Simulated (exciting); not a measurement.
Consider AlBiO3, space group Pm-3m.

```
Bi Al O
1.0
     3.78719    0.00000    0.00000
     0.00000    3.78719    0.00000
     0.00000    0.00000    3.78719
Bi Al O
1 1 3
Direct
  0.00000 0.00000 0.00000
  0.50000 0.50000 0.50000
  0.00000 0.50000 0.50000
  0.50000 0.50000 0.00000
  0.50000 0.00000 0.50000
```

Absorber: atom 2, with 6 O at 1.89 Å (octahedral, site symmetry m-3m). Method: exciting, all-electron LAPW+lo, LDA, exchange and screened direct term (singlet BSE), 4×4×4 shifted k points, 21 conduction bands, |G+q| up to 3 bohr⁻¹, full RPA screening with nempty = 44, Lorentzian half width 0.45 eV.

What does the Al K spectrum look like, and is there a bound core exciton?

Bound core exciton? No bright one: the first bright state (over 5 % of the brightest) lies at 5.95 eV from the Kohn–Sham onset and at 5.23 eV from the lowest bare transition of its own mesh; weaker or dark states reach down to 0.40 eV. Maxima (height): 7.1 eV (1.00), 9.2 eV (0.30) and 13.6 eV (0.25).

Energy from the Kohn–Sham onset, core level to the lowest empty state found on the meshes used; Im ε in relative units:

```
E (eV)  Im ε
   3.0  0.02
   3.5  0.03
   4.0  0.04
   4.5  0.05
   5.0  0.07
   5.5  0.12
   6.0  0.25
   6.5  0.57
   7.0  0.98
   7.5  0.83
   8.0  0.43
   8.5  0.28
   9.0  0.30
   9.5  0.29
  10.0  0.24
  10.5  0.22
  11.0  0.21
  11.5  0.18
  12.0  0.17
  12.5  0.17
  13.0  0.20
  13.5  0.25
  14.0  0.23
  14.5  0.19
  15.0  0.18
  15.5  0.16
  16.0  0.14
  16.5  0.11
  17.0  0.09
  17.5  0.08
  18.0  0.09
```

Binding energies aren't converged on 64 k points, and fine structure above the first lines is partly noise of the mesh. The kernel cutoff is low for a compact core orbital, so the effect of exchange is a lower bound. The zero comes from the unshifted 4×4×4 ground-state mesh; it is exact only where the band minimum lies on that mesh. The Kohn–Sham onset, 1498 eV, is no photon energy (tabulated edge of the element: 1559 eV): the scale needs a rigid shift. Bands and screening come from semilocal DFT, whose small gap overscreens. Vibrations and energy-dependent lifetimes are left out. The structure is a Materials Project entry, computed there, and may be a hypothetical form.

What the underlying runs cost (exciting, LDA, LAPW, AlBiO3, 5 atoms, k-mesh 4×4×4), all on 4 MPI ranks of Arm Neoverse V2, shared host:

| run | empty bands | wall time |
| --- | --- | --- |
| SCF | – | 52 s |
| core-level BSE | 21 | 11 min |

Each time is that of one step. Some steps read the files of earlier runs, which need not all be listed here.

[Banner, clock and machine lines of the logs are left out without a mark of their own.]

[Logs are printed without paths, hosts, clocks, repeated set-up lines and the standing remarks that a program may print on its own settings, such as how far it seeks lower states.]

[Hosts, paths, dates, database ids (printed as entryN), source tags and the programs' standing remarks are cut or masked in the printed files.]
